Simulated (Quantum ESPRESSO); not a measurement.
# Strain and the band edges of SrO

Wanted: volume and shear deformation potentials of SrO, with elastic constants from the same runs.

Method: DFT PBE, scalar-relativistic, plane waves, PseudoDojo norm-conserving pseudopotentials, table sr-pbe-0.4.1-standard, in Quantum ESPRESSO 7.5.

The database entry behind the starting cell differs from later determinations by our own check (about 0.5 % short), so it need not match the best structure at ambient conditions.

## 1. Set-up

Symmetry: Fm-3m, No. 225, cubic system. The conventional cell has a = 5.133 Å, b = 5.133 Å, c = 5.133 Å, α = 90.00°, β = 90.00°, γ = 90.00°. Nearest to Sr lie 6 O at 2.57 Å. Nearest to O lie 6 Sr at 2.57 Å. Farther neighbours and most contacts between anions are not listed.

## 2. Ground state

The self-consistent density of the unstrained cell, on which its band runs build.

Contents of scf.in:

```
&CONTROL
  calculation = 'scf'
  prefix      = 'x'
  outdir      = './tmp'
  pseudo_dir  = './pseudo'
  tprnfor     = .true.
  tstress     = .true.
/
&SYSTEM
  ibrav       = 0
  nat         = 2
  ntyp        = 2
  ecutwfc     = 84.0
  occupations = 'fixed'
  nbnd        = 10
/
&ELECTRONS
  conv_thr         = 1.0d-12
  mixing_beta      = 0.7
  electron_maxstep = 100
/
ATOMIC_SPECIES
 Sr     87.6200  Sr.upf
 O      15.9990  O.upf
CELL_PARAMETERS angstrom
     0.000000000    2.566300000    2.566300000
     2.566300000    0.000000000    2.566300000
     2.566300000    2.566300000    0.000000000
ATOMIC_POSITIONS crystal
 Sr     0.500000000   0.500000000   0.500000000
 O      0.000000000   0.000000000   0.000000000
K_POINTS automatic
 8 8 8 0 0 0
```

Run with:

```console
$ OMP_NUM_THREADS=1 mpirun -n 4 pw.x -nk 4 -in scf.in > scf.out
```

The log of the run:

```text
Program PWSCF v.7.5

     This program is part of the open-source Quantum ESPRESSO suite
     for quantum simulation of materials; please cite
         "P. Giannozzi et al., J. Phys.:Condens. Matter 21 395502 (2009);
         "P. Giannozzi et al., J. Phys.:Condens. Matter 29 465901 (2017);
         "P. Giannozzi et al., J. Chem. Phys. 152 154105 (2020);
     in publications or presentations arising from this work. More details at

     Message from routine setup:
[...]
Total force =     0.000000     Total SCF correction =     0.000000

     Computing stress (Cartesian axis) and pressure

          total   stress  (Ry/bohr**3)                   (kbar)     P=       30.98
   0.00021059   0.00000000   0.00000000           30.98        0.00        0.00
   0.00000000   0.00021059   0.00000000            0.00       30.98        0.00
   0.00000000   0.00000000   0.00021059            0.00        0.00       30.98

     Writing all to output data dir ./tmp/x.save/ :
     XML data file, charge density, pseudopotentials, collected wavefunctions

   JOB DONE.
[key lines of the parts left out:]
!    total energy              =    -101.78263184 Ry
convergence has been achieved in  14 iterations
```

It took 4.8 s on 4 MPI ranks of Intel Xeon 6975P-C (Granite Rapids), shared host; peak memory 0.08 GiB.

Numbers from this step:

* free energy: -1384.8233 eV
* energy per atom: -692.4116 eV
* volume per atom: 16.90 Å³
* pressure: 3.098 GPa
* gap on the ground-state mesh: 3.320 eV

At this level the gap is 3.32 eV on the k-mesh of the self-consistent run, which can miss the band edges.

## 3. Effective masses

Central differences along 13 directions give the curvature at each extremum. Two step lengths are used, which the caption names.

Contents of bands.in:

```
&CONTROL
  verbosity = 'high'
  calculation = 'bands'
  prefix      = 'x'
  outdir      = './tmp'
  pseudo_dir  = './pseudo'
/
&SYSTEM
  nbnd = 16
  ibrav       = 0
  nat         = 2
  ntyp        = 2
  ecutwfc     = 84.0
  occupations = 'fixed'
/
&ELECTRONS
  diago_full_acc = .true.
  diago_thr_init = 1.0d-9
  conv_thr         = 1.0d-12
  mixing_beta      = 0.7
  electron_maxstep = 100
/
ATOMIC_SPECIES
 Sr     87.6200  Sr.upf
 O      15.9990  O.upf
CELL_PARAMETERS angstrom
     0.000000000    2.566300000    2.566300000
     2.566300000    0.000000000    2.566300000
     2.566300000    2.566300000    0.000000000
ATOMIC_POSITIONS crystal
 Sr     0.500000000   0.500000000   0.500000000
 O      0.000000000   0.000000000   0.000000000
K_POINTS crystal
 212
   0.000000000 -0.500000000 -0.500000000 1
   0.000000000 -0.483662427 -0.483662427 1
   0.016337573 -0.500000000 -0.483662427 1
   0.016337573 -0.483662427 -0.500000000 1
   0.011552409 -0.488447591 -0.476895182 1
  -0.011552409 -0.488447591 -0.500000000 1
   0.011552409 -0.476895182 -0.488447591 1
  -0.011552409 -0.500000000 -0.488447591 1
      [... 204 more points cut here ...]
```

Run with:

```console
$ OMP_NUM_THREADS=1 mpirun -n 4 pw.x -nk 4 -in bands.in > bands.out
```

The log of the run:

```text
[banner, memory and clock lines left out]
Program PWSCF v.7.5

     Atomic positions and unit cell read from directory:
     ./tmp/x.save/

     Message from routine setup:
     using ibrav=0 with symmetry is DISCOURAGED, use correct ibrav instead

     G-vector sticks info

     bravais-lattice index     =            0
     lattice parameter (alat)  =       6.8584  a.u.
     unit-cell volume          =     228.1124 (a.u.)^3
     number of atoms/cell      =            2
     number of atomic types    =            2
     number of electrons       =        16.00
[...]
k =-0.6840-0.0000 0.0000 (  2958 PWs)   bands (ev):

   -24.0236  -6.9788  -6.7361  -6.2058  -6.2058   7.6879   8.0192   8.0192
[...]
k =-0.7071 0.0231 0.0000 (  2958 PWs)   bands (ev):

[...]
k =-0.7071 0.0000 0.0231 (  2958 PWs)   bands (ev):

[...]
[... levels at further points cut ...]
          k =-0.6804-0.0267-0.0267 (  2969 PWs)   bands (ev):

   -24.0237  -7.0210  -6.7319  -6.2029  -6.1625   7.6831   7.9909   8.0047
    11.4611  16.0115  18.2602  18.3876  19.2514  19.5015  21.9309  24.5973

     XML data file, pseudopotentials, collected wavefunctions
```

Run time: 16 s. Hardware: 4 MPI ranks; peak memory 0.08 GiB; 62 s of CPU time.

This step gave:

* gap: 3.320 eV
* least direct gap at the extrema: 3.394 eV

Principal masses from central differences at 0.008 and 0.03 1/Å; none where several bands meet, where no mass tensor could be fitted or where the gap at the point is too small for a parabola; 0.04 and 0.08 1/Å away from Γ, extrapolated to zero step, since the plane-wave count jumps with k. Band extrema:

```
      band  point  k1   k2   k3  valleys in the zone  degeneracy  E - E_VBM (eV)  direct gap there (eV)  m1 (m_e)  m2 (m_e)  m3 (m_e)  DOS mass of one valley (m_e)  conductivity mass (m_e)  non-parabolicity (1/eV)
conduction      X   0  0.5  0.5                    3           1            3.32                  3.394     0.398     0.398      1.22                         0.578                    0.514                        -
conduction      Γ   0    0    0                    1           1           4.059                  4.059     0.341     0.341     0.341                         0.341                    0.341                        -
   valence      Γ   0    0    0                    1           3               0                  4.059         -         -         -                             -                        -                        -
   valence      X   0  0.5  0.5                    3           2         -0.0744                  3.394         -         -         -                             -                        -                        -
```

The refined gap is 3.320 eV, within a few meV of the value on the ground-state mesh. The valence top is threefold here, which spin–orbit coupling would split.

## 4. Ground state of the strained cell: uniform, +1 %

Uniform scaling of the cell gives the volume potentials and the stiffness against it.

The cell differs from the one that the last finished run ended in (a 3.629 → 3.666 Å, b 3.629 → 3.666 Å, c 3.629 → 3.666 Å).

scf.in: that of step 2 with these lines changed.

```diff
@@ -17,3 +17,3 @@
 &ELECTRONS
-  conv_thr         = 1.0d-12
+  conv_thr         = 1.0d-10
   mixing_beta      = 0.7
@@ -25,5 +25,5 @@
 CELL_PARAMETERS angstrom
-     0.000000000    2.566300000    2.566300000
-     2.566300000    0.000000000    2.566300000
-     2.566300000    2.566300000    0.000000000
+     0.000000000    2.591963000    2.591963000
+     2.591963000    0.000000000    2.591963000
+     2.591963000    2.591963000    0.000000000
 ATOMIC_POSITIONS crystal
@@ -32,2 +32,2 @@
 K_POINTS automatic
- 8 8 8 0 0 0
+ 6 6 6 0 0 0
```

Run with:

```console
$ OMP_NUM_THREADS=1 mpirun -n 4 pw.x -nk 4 -in scf.in > scf.out
```

The log of the run:

```text
[banner, memory and clock lines left out]
Program PWSCF v.7.5

     Message from routine setup:
     using ibrav=0 with symmetry is DISCOURAGED, use correct ibrav instead

     G-vector sticks info

     bravais-lattice index     =            0
     lattice parameter (alat)  =       6.9270  a.u.
     unit-cell volume          =     235.0244 (a.u.)^3
     number of atoms/cell      =            2
     number of atomic types    =            2
     number of electrons       =        16.00
[...]
atom    2 type  2   force =     0.00000000    0.00000000    0.00000000

     Total force =     0.000000     Total SCF correction =     0.000000

     Computing stress (Cartesian axis) and pressure

          total   stress  (Ry/bohr**3)                   (kbar)     P=        3.43
   0.00002328  -0.00000000  -0.00000000            3.43       -0.00       -0.00
  -0.00000000   0.00002328  -0.00000000           -0.00        3.43       -0.00
   0.00000000  -0.00000000   0.00002328            0.00       -0.00        3.43

     XML data file, charge density, pseudopotentials, collected wavefunctions
[key lines of the parts left out:]
!    total energy              =    -101.78342731 Ry
convergence has been achieved in  11 iterations
```

The job ended after 2.8 s (4 MPI ranks; peak memory 0.4 GiB).

A gap read on the k-mesh alone can miss the band edges.

## 5. Strained cell: uniform, +1 %

The levels at the band extrema in this cell.

Contents of bands.in:

```
&CONTROL
  verbosity = 'high'
  calculation = 'bands'
  prefix      = 'x'
  outdir      = './tmp'
  pseudo_dir  = './pseudo'
/
&SYSTEM
  nbnd = 16
  ibrav       = 0
  nat         = 2
  ntyp        = 2
  ecutwfc     = 84.0
  occupations = 'fixed'
/
&ELECTRONS
  diago_full_acc = .true.
  diago_thr_init = 1.0d-9
  conv_thr         = 1.0d-10
  mixing_beta      = 0.7
  electron_maxstep = 100
/
ATOMIC_SPECIES
 Sr     87.6200  Sr.upf
 O      15.9990  O.upf
CELL_PARAMETERS angstrom
     0.000000000    2.591963000    2.591963000
     2.591963000    0.000000000    2.591963000
     2.591963000    2.591963000    0.000000000
ATOMIC_POSITIONS crystal
 Sr     0.500000000   0.500000000   0.500000000
 O      0.000000000   0.000000000   0.000000000
K_POINTS crystal
 4
   0.000000000  0.500000000  0.500000000 1
   0.500000000  0.000000000  0.500000000 1
   0.500000000  0.500000000  0.000000000 1
   0.000000000  0.000000000  0.000000000 1
```

Run with:

```console
$ OMP_NUM_THREADS=1 mpirun -n 4 pw.x -nk 4 -in bands.in > bands.out
```

The log of the run:

```text
[banner, memory and clock lines left out]
Program PWSCF v.7.5

     Atomic positions and unit cell read from directory:
     ./tmp/x.save/

     Message from routine setup:
     using ibrav=0 with symmetry is DISCOURAGED, use correct ibrav instead

     G-vector sticks info

     bravais-lattice index     =            0
     lattice parameter (alat)  =       6.9270  a.u.
     unit-cell volume          =     235.0244 (a.u.)^3
     number of atoms/cell      =            2
     number of atomic types    =            2
     number of electrons       =        16.00
[...]
-24.4807  -7.1880  -7.1865  -6.6378  -6.6378   7.3204   7.6739   7.6739
    11.1000  15.4400  17.8448  17.8865  18.7253  18.7253  21.1923  23.8613

          k = 0.0000 0.7071 0.0000 (  3026 PWs)   bands (ev):

   -24.4807  -7.1880  -7.1865  -6.6378  -6.6378   7.3204   7.6739   7.6739
[...]
k = 0.0000 0.0000 0.7071 (  3026 PWs)   bands (ev):

[...]
k = 0.0000 0.0000 0.0000 (  3119 PWs)   bands (ev):

   -24.6405  -7.2246  -6.2985  -6.2985  -6.2985   7.7685   7.7685   7.7685
    11.6123  13.9802  13.9802  13.9802  16.0976  16.0976  20.1443  30.5587

     XML data file, pseudopotentials, collected wavefunctions
```

Elapsed: 1.3 s, on 4 MPI ranks; peak memory 0.4 GiB.

From the highest filled level of the list; bands 1 to 8 are filled. Levels at the listed points:

```
 k1   k2   k3  band 6 (eV)  band 7 (eV)  band 8 (eV)  band 9 (eV)  band 10 (eV)  band 11 (eV)
  0  0.5  0.5      -0.4481      -0.0946      -0.0946        3.332         7.672         10.08
0.5    0  0.5      -0.4481      -0.0946      -0.0946        3.332         7.672         10.08
0.5  0.5    0      -0.4481      -0.0946      -0.0946        3.332         7.672         10.08
  0    0    0            0            0            0        3.844         6.212         6.212
```

## 6. Ground state of the strained cell: uniform, -1 %

The opposite sign, so that central differences cancel the even orders.

The cell differs from the one that the last finished run ended in (a 3.666 → 3.593 Å, b 3.666 → 3.593 Å, c 3.666 → 3.593 Å).

scf.in: that of step 4 with these lines changed.

```diff
@@ -25,5 +25,5 @@
 CELL_PARAMETERS angstrom
-     0.000000000    2.591963000    2.591963000
-     2.591963000    0.000000000    2.591963000
-     2.591963000    2.591963000    0.000000000
+     0.000000000    2.540637000    2.540637000
+     2.540637000    0.000000000    2.540637000
+     2.540637000    2.540637000    0.000000000
 ATOMIC_POSITIONS crystal
```

Run with:

```console
$ OMP_NUM_THREADS=1 mpirun -n 4 pw.x -nk 4 -in scf.in > scf.out
```

The log of the run:

```text
[banner, memory and clock lines left out]
Program PWSCF v.7.5

     Message from routine setup:
     using ibrav=0 with symmetry is DISCOURAGED, use correct ibrav instead

     G-vector sticks info

     bravais-lattice index     =            0
     lattice parameter (alat)  =       6.7898  a.u.
     unit-cell volume          =     221.3372 (a.u.)^3
     number of atoms/cell      =            2
     number of atomic types    =            2
     number of electrons       =        16.00
[...]
atom    2 type  2   force =    -0.00000000   -0.00000000    0.00000000

     Total force =     0.000000     Total SCF correction =     0.000000

     Computing stress (Cartesian axis) and pressure

          total   stress  (Ry/bohr**3)                   (kbar)     P=       62.72
   0.00042634   0.00000000   0.00000000           62.72        0.00        0.00
   0.00000000   0.00042634   0.00000000            0.00       62.72        0.00
   0.00000000   0.00000000   0.00042634            0.00        0.00       62.72

     XML data file, charge density, pseudopotentials, collected wavefunctions
[key lines of the parts left out:]
!    total energy              =    -101.78047507 Ry
convergence has been achieved in  11 iterations
```

The job ended after 2.5 s (4 MPI ranks; peak memory 0.4 GiB; 9.1 s of CPU time).

The run ends at a pressure of 6.27 GPa.

## 7. Strained cell: uniform, -1 %

bands.in: that of step 5 with these lines changed.

```diff
@@ -26,5 +26,5 @@
 CELL_PARAMETERS angstrom
-     0.000000000    2.591963000    2.591963000
-     2.591963000    0.000000000    2.591963000
-     2.591963000    2.591963000    0.000000000
+     0.000000000    2.540637000    2.540637000
+     2.540637000    0.000000000    2.540637000
+     2.540637000    2.540637000    0.000000000
 ATOMIC_POSITIONS crystal
```

Run with:

```console
$ OMP_NUM_THREADS=1 mpirun -n 4 pw.x -nk 4 -in bands.in > bands.out
```

The log of the run:

```text
[banner, memory and clock lines left out]
Program PWSCF v.7.5

     Atomic positions and unit cell read from directory:
     ./tmp/x.save/

     Message from routine setup:
     using ibrav=0 with symmetry is DISCOURAGED, use correct ibrav instead

     G-vector sticks info

     bravais-lattice index     =            0
     lattice parameter (alat)  =       6.7898  a.u.
     unit-cell volume          =     221.3372 (a.u.)^3
     number of atoms/cell      =            2
     number of atomic types    =            2
     number of electrons       =        16.00
[...]
-23.5516  -6.6192  -6.4275  -5.7643  -5.7643   8.0969   8.3837   8.3837
    11.7378  16.5730  18.9165  19.0888  19.8870  19.8870  22.6797  25.3023

          k = 0.0000 0.7071 0.0000 (  2874 PWs)   bands (ev):

   -23.5516  -6.6192  -6.4275  -5.7643  -5.7643   8.0969   8.3837   8.3837
[...]
k = 0.0000 0.0000 0.7071 (  2874 PWs)   bands (ev):

[...]
k = 0.0000 0.0000 0.0000 (  2891 PWs)   bands (ev):

   -23.7599  -6.6250  -5.3535  -5.3535  -5.3535   8.4352   8.4352   8.4352
    12.7185  14.7852  14.7852  14.7852  17.0387  17.0387  21.0824  32.0749

     XML data file, pseudopotentials, collected wavefunctions
```

Elapsed: 1.4 s, on 4 MPI ranks; peak memory 0.4 GiB; 4.9 s of CPU time.

From the highest filled level of the list; bands 1 to 8 are filled. Levels at the listed points:

```
 k1   k2   k3  band 6 (eV)  band 7 (eV)  band 8 (eV)  band 9 (eV)  band 10 (eV)  band 11 (eV)
  0  0.5  0.5      -0.3383      -0.0515      -0.0515        3.303         8.138         10.48
0.5    0  0.5      -0.3383      -0.0515      -0.0515        3.303         8.138         10.48
0.5  0.5    0      -0.3383      -0.0515      -0.0515        3.303         8.138         10.48
  0    0    0            0            0            0        4.283          6.35          6.35
```

## 8. Ground state of the strained cell: along z, +1 %

A stretch along z lowers the symmetry: it can split degenerate edges and shift valleys on the z axis against those on x and y.

The cell differs from the one that the last finished run ended in (a 3.593 → 3.647 Å, b 3.593 → 3.647 Å, c 3.593 → 3.629 Å, γ 60.0 → 59.7°).

scf.in: that of step 6 with these lines changed.

```diff
@@ -25,5 +25,5 @@
 CELL_PARAMETERS angstrom
-     0.000000000    2.540637000    2.540637000
-     2.540637000    0.000000000    2.540637000
-     2.540637000    2.540637000    0.000000000
+     0.000000000    2.566300000    2.591963000
+     2.566300000    0.000000000    2.591963000
+     2.566300000    2.566300000    0.000000000
 ATOMIC_POSITIONS crystal
```

Run with:

```console
$ OMP_NUM_THREADS=1 mpirun -n 4 pw.x -nk 4 -in scf.in > scf.out
```

The log of the run:

```text
[banner, memory and clock lines left out]
Program PWSCF v.7.5

     Message from routine setup:
     using ibrav=0 with symmetry is DISCOURAGED, use correct ibrav instead

     G-vector sticks info

     bravais-lattice index     =            0
     lattice parameter (alat)  =       6.8928  a.u.
     unit-cell volume          =     230.3935 (a.u.)^3
     number of atoms/cell      =            2
     number of atomic types    =            2
     number of electrons       =        16.00
[...]
atom    2 type  2   force =     0.00000000    0.00000000    0.00000000

     Total force =     0.000000     Total SCF correction =     0.000000

     Computing stress (Cartesian axis) and pressure

          total   stress  (Ry/bohr**3)                   (kbar)     P=       21.60
   0.00017586  -0.00000000   0.00000000           25.87       -0.00        0.00
  -0.00000000   0.00017586   0.00000000           -0.00       25.87        0.00
  -0.00000000   0.00000000   0.00008872           -0.00        0.00       13.05

     XML data file, charge density, pseudopotentials, collected wavefunctions
[key lines of the parts left out:]
!    total energy              =    -101.78296721 Ry
convergence has been achieved in  11 iterations
```

The job ended after 4.1 s (4 MPI ranks; peak memory 0.4 GiB).

The run ends at a pressure of 2.16 GPa.

## 9. Strained cell: along z, +1 %

bands.in: that of step 7 with these lines changed.

```diff
@@ -26,5 +26,5 @@
 CELL_PARAMETERS angstrom
-     0.000000000    2.540637000    2.540637000
-     2.540637000    0.000000000    2.540637000
-     2.540637000    2.540637000    0.000000000
+     0.000000000    2.566300000    2.591963000
+     2.566300000    0.000000000    2.591963000
+     2.566300000    2.566300000    0.000000000
 ATOMIC_POSITIONS crystal
```

Run with:

```console
$ OMP_NUM_THREADS=1 mpirun -n 4 pw.x -nk 4 -in bands.in > bands.out
```

The log of the run:

```text
[banner, memory and clock lines left out]
Program PWSCF v.7.5

     Atomic positions and unit cell read from directory:
     ./tmp/x.save/

     Message from routine setup:
     using ibrav=0 with symmetry is DISCOURAGED, use correct ibrav instead

     G-vector sticks info

     bravais-lattice index     =            0
     lattice parameter (alat)  =       6.8928  a.u.
     unit-cell volume          =     230.3935 (a.u.)^3
     number of atoms/cell      =            2
     number of atomic types    =            2
     number of electrons       =        16.00
[...]
-24.1745  -7.0042  -6.9342  -6.3641  -6.3506   7.5906   7.8759   7.9182
    11.2972  15.8079  18.1939  18.2895  19.0438  19.1660  21.7061  24.2988

          k = 0.0000 0.7107 0.0000 (  2982 PWs)   bands (ev):

   -24.1745  -7.0042  -6.9342  -6.3641  -6.3506   7.5906   7.8759   7.9182
[...]
k = 0.0000 0.0000 0.7036 (  2994 PWs)   bands (ev):

[...]
k = 0.0000 0.0000 0.0000 (  2999 PWs)   bands (ev):

   -24.3509  -7.0310  -5.9940  -5.9869  -5.9869   7.9623   7.9961   7.9961
    11.9683  14.1940  14.2691  14.2691  16.3425  16.4717  20.4523  30.8558

     XML data file, pseudopotentials, collected wavefunctions
```

Wall time 1.3 s (4 MPI ranks); peak memory 0.4 GiB; 4.3 s of CPU time.

From the highest filled level of the list; bands 1 to 8 are filled. Levels at the listed points:

```
 k1   k2   k3  band 6 (eV)  band 7 (eV)  band 8 (eV)  band 9 (eV)  band 10 (eV)  band 11 (eV)
  0  0.5  0.5      -0.4055      -0.1202      -0.0778        3.301         7.812          10.2
0.5    0  0.5      -0.4055      -0.1202      -0.0778        3.301         7.812          10.2
0.5  0.5    0      -0.4653      -0.0798      -0.0798        3.337         7.811         10.21
  0    0    0      -0.0337            0            0        3.972         6.198         6.273
```

(Part 1 of 2 ends here.)

[Launcher and loader lines and one remark on files are left out of these logs.]

[Logs are printed without paths, hosts, clocks, repeated set-up lines and the standing remarks that a program may print on its own settings, such as how far it seeks lower states.]

[Hosts, paths, dates, database ids (printed as entryN), source tags and the programs' standing remarks are cut or masked in the printed files.]
